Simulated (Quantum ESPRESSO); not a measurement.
# The (110) face of bcc K (4-atom slab): surface electronic structure, part 8 of 8

Aim: the bands that angle-resolved photoemission would see on the (110) face of bcc K (4-atom slab), and the vacuum level.

Quantum ESPRESSO 7.5; DFT, PBE, plane waves, ultrasoft GBRV pseudopotentials, scalar-relativistic.

So far, work function, upper face (eV): step 7 (planar potential and vacuum level) 2.40.

The database entry behind the starting cell lists a temperature near 5 K, so it need not match the best structure at ambient conditions.

**9. Bands by layer (continued)**

A(k,E), top over k along the path and E. Zero: Fermi level.

Ten even steps from '_' (0.00 eV⁻¹) to '@' (1.96 eV⁻¹), each cell a mean:
```
##**--++**++**++****++**%%####++++**@@++--**++##++++##++++##
::++@@++====......====++..--++++**----**##++==::....::==++::
##%%####**--......::==--++==--====**++**++++--........====++
++++++**--::::::::::--++**++++==::--**++++==::::::::::::++++
##%%%%--::::..::..::--++++==++::::::--++++::::........::==++
::..::::::..::::::..::--++++::......::==--......::::....::++
______::::....__..::..------::::::::--..::::::::__..::..::--
______..::::........::::__..::------..__..::::........::::__
________::::::::::::::________....________::::::::::::::..__
__________::::::::::________________________..--::::--..____
____________..::..____________________________..::::..______
____________________________________________________________
____________________________________________________________
____________________________________________________________
____________________________________________________________
____________________________________________________________
____________________________________________________________
____________________________________________________________
____________________________________________________________
____________________________________________________________
____________________________________________________________
____________________________________________________________
```
Columns: k along the path (Å⁻¹) from 0 to 4.53 (not evenly spaced); rows upwards: E (eV) from -7.7 to 3.28.

A(k,E), middle over k along the path and E. Zero: Fermi level.

Ten even steps from '0' (0.00 eV⁻¹) to '9' (1.92 eV⁻¹), each cell a mean:
```
521255545444555556533555455445
143334111433234631433332112332
135652000242222356544531001432
665631111133233322444421111233
579311010123533111344210100134
642210111014253001343101110023
000221000112631222232211001124
000112010122023112202120110211
000021222121000221000212222120
000002000210000000000021001200
000000333100000000000002332000
000000000000000000000000000000
000000000000000000000000000000
000000000000000000000000000000
000000000000000000000000000000
000000000000000000000000000000
000000000000000000000000000000
000000000000000000000000000000
000000000000000000000000000000
000000000000000000000000000000
000000000000000000000000000000
000000000000000000000000000000
```
Columns: k along the path (Å⁻¹) from 0 to 4.53 (not evenly spaced); rows upwards: E (eV) from -7.7 to 3.28.

Peaks of A(k,E) at the labelled points: for each region the eleven nearest the zero at most, each over 6 % of that point's highest, and the highest may be left out; weight and spread sum the levels within three half widths or 0.3 eV, so near peaks share levels. Peaks of the spectral function, the first 40 of 111 rows:

| point | weight on | E (eV) | A (1/eV) | weight near the peak | rms spread of levels (eV) |
| --- | --- | --- | --- | --- | --- |
| (½,0) | total | 0.58 | 5.077 | 2 | 0.094 |
| (½,0) | total | 0.78 | 6.076 | 4 | 0.155 |
| (½,0) | total | 0.96 | 9.058 | 3 | 0.088 |
| (½,0) | total | 1.34 | 6.565 | 2 | 0.05 |
| (½,0) | total | 1.4 | 6.613 | 3 | 0.139 |
| (½,0) | total | 1.66 | 5.145 | 2 | 0.116 |
| (½,0) | total | 2.04 | 6.934 | 2 | 0.038 |
| (½,0) | total | 3.22 | 11 | 6 | 0.15 |
| (½,0) | top | 0.6 | 0.797 | 0.275 | 0.094 |
| (½,0) | top | 0.96 | 2.637 | 0.749 | 0.071 |
| (½,0) | top | 1.42 | 1.896 | 0.704 | 0.12 |
| (½,0) | top | 1.64 | 1.008 | 0.498 | 0.108 |
| (½,0) | top | 2.04 | 2.775 | 0.826 | 0.038 |
| (½,0) | top | 3.2 | 2.895 | 1.469 | 0.146 |
| (½,0) | middle | 0.58 | 1.833 | 0.79 | 0.094 |
| (½,0) | middle | 0.76 | 1.983 | 0.9 | 0.126 |
| (½,0) | middle | 1.34 | 2.372 | 0.697 | 0.047 |
| (½,0) | middle | 1.66 | 1.556 | 0.56 | 0.114 |
| (½,0) | middle | 2.06 | 0.411 | 0.084 | 0.036 |
| (½,0) | middle | 3.22 | 2.278 | 1.412 | 0.152 |
| Γ | total | -2.06 | 4.161 | 1 | 0 |
| Γ | total | -1.7 | 4.23 | 1 | 0 |
| Γ | total | -1.08 | 4.094 | 1 | 0 |
| Γ | total | -0.28 | 4.097 | 1 | 0 |
| Γ | total | 0.62 | 4.063 | 1 | 0 |
| Γ | total | 1.3 | 4.181 | 1 | 0 |
| Γ | total | 1.82 | 4.163 | 1 | 0 |
| Γ | total | 2.84 | 5.923 | 2 | 0.052 |
| Γ | total | 2.9 | 5.998 | 2 | 0.052 |
| Γ | total | 3.24 | 5.14 | 2 | 0.09 |
| Γ | top | -2.06 | 0.648 | 0.146 | 0 |
| Γ | top | -1.7 | 1.38 | 0.335 | 0 |
| Γ | top | -1.08 | 1.312 | 0.322 | 0 |
| Γ | top | -0.28 | 1.024 | 0.249 | 0 |
| Γ | top | 0.62 | 1.229 | 0.304 | 0 |
| Γ | top | 1.3 | 1.354 | 0.329 | 0 |
| Γ | top | 1.82 | 0.743 | 0.173 | 0 |
| Γ | top | 2.9 | 1.295 | 0.412 | 0.052 |
| Γ | top | 3.24 | 1.091 | 0.563 | 0.084 |
| Γ | middle | -2.06 | 1.519 | 0.381 | 0 |

States with weight above 0.08 nearest the zero at (½,0) of the zone, within the window kept, -2.1 to 3.3 eV (levels that the program groups as degenerate share a row):

```
E (eV)  weight, total  weight, top  weight, middle
  0.58           1.00         0.14            0.38
  0.77           1.00         0.13            0.41
  0.95           1.00         0.34            0.06
  0.96           1.00         0.28            0.05
  1.32           1.00         0.21            0.47
  1.42           1.00         0.34            0.23
  1.65           1.00         0.16            0.33
  2.00           1.00         0.42            0.03
  2.08           1.00         0.40            0.06
  3.06           1.00         0.33            0.14
```

States with weight above 0.08 nearest the zero at Γ of the zone, within the window kept, -2.1 to 3.3 eV (levels that the program groups as degenerate share a row):

```csv
E (eV),"weight, total","weight, top","weight, middle"
-2.07,1.00,0.15,0.38
-1.70,1.00,0.34,0.05
-1.07,1.00,0.32,0.31
-0.28,1.00,0.25,0.17
0.63,1.00,0.30,0.15
1.30,1.00,0.33,0.15
1.82,1.00,0.17,0.10
2.82,1.00,0.18,0.08
2.92,1.00,0.23,0.21
3.24,1.00,0.18,0.32
```

States with weight above 0.08 nearest the zero at (0,½) of the zone, within the window kept, -2.1 to 3.3 eV (levels that the program groups as degenerate share a row):

```csv
E (eV),"weight, total","weight, top","weight, middle"
0.07,2.00,0.28,0.80
0.38,2.00,0.62,0.10
0.94,2.00,0.61,0.68
1.61,2.00,0.65,0.23
2.09,2.00,0.59,0.30
2.89,2.00,0.37,0.68
3.18,2.00,0.71,0.15
```

States with weight above 0.08 nearest the zero at (½,½) of the zone, within the window kept, -2.1 to 3.3 eV (levels that the program groups as degenerate share a row):

```csv
E (eV),"weight, total","weight, top","weight, middle"
0.07,2.00,0.28,0.80
0.38,2.00,0.62,0.10
0.94,2.00,0.61,0.68
1.61,2.00,0.65,0.23
2.09,2.00,0.59,0.30
2.89,2.00,0.37,0.68
3.18,2.00,0.71,0.15
```

**10. What came out**

```json
{"work function": "2.40 eV"}
```

In words: The Fermi level of the (110) face of bcc K (4-atom slab) lies 2.40 eV below the vacuum. At 21.2 eV the valence spectrum has its highest listed peaks within 10.8 eV at 0.3 eV (K 4s) and 0.6 eV (K 4s). At 1486.7 eV the valence spectrum has its highest listed peaks within 13 eV at 0.3 eV (K 4s) and 0.6 eV (K 4s), and the deeper K 3p line at 15.7 eV is higher still (without the spin–orbit splitting that a measurement shows). The shell named is the one with most of the intensity, cross sections included, not always the one with most states there. Small or evenly spaced maxima in the DOS and spectra can be ripples of the k-mesh or the slab's few quantum-well levels. The slab's own atoms span 11.1 Å, so bulk bands appear as a few quantum-well levels, and states of the two faces can mix.

Wall times in the study that this comes from, which may hold more runs than are used here (PBE, K, cutoff 544.2 eV), on shared hosts:

| program | run | atoms | k-mesh | hardware | wall time |
| --- | --- | --- | --- | --- | --- |
| Quantum ESPRESSO's pw.x | SCF | 1 | 12×12×12 | 4 MPI ranks of Intel Xeon 6975P-C (Granite Rapids) | 6 s |
| Quantum ESPRESSO's pw.x | states at fixed density | 1 | 14×14×14 | 4 MPI ranks of Intel Xeon 6975P-C (Granite Rapids) | 9.3 s |
| Quantum ESPRESSO's projwfc.x | projections | 1 | 12×12×12 | 4 MPI ranks of Intel Xeon 6975P-C (Granite Rapids) | 1.3 s |
| Quantum ESPRESSO's pw.x | relaxation of atoms | 4 | 12×12×1 | 4 MPI ranks of Intel Xeon 6975P-C (Granite Rapids) | 4.8 min |
| Quantum ESPRESSO's pw.x | SCF | 4 | 14×14×1 | 4 MPI ranks of Intel Xeon 6975P-C (Granite Rapids) | 5.2 min |
| Quantum ESPRESSO's pp.x and average.x | post-processing | 4 | 14×14×1 | 1 thread of Intel Xeon 6975P-C (Granite Rapids) | 3.6 s |
| Quantum ESPRESSO's projwfc.x | projections | 4 | 14×14×1 | 4 MPI ranks of Intel Xeon 6975P-C (Granite Rapids) | 2.9 s |
| Quantum ESPRESSO's pw.x | bands at fixed density | 4 | – | 4 MPI ranks of Intel Xeon 6975P-C (Granite Rapids) | 2 min |

Each time is that of one step. Some steps read the files of earlier runs, which need not all be listed here.

[Logs are printed without paths, hosts, clocks, repeated set-up lines and the standing remarks that a program may print on its own settings, such as how far it seeks lower states.]

[Hosts, paths, dates, database ids (printed as entryN), source tags and the programs' standing remarks are cut or masked in the printed files.]

[Maps of the electrostatic potential energy from the unnamed code leave out the sawtooth potential of an applied field or a dipole correction, so their vacuum need not be flat; work functions include it.]
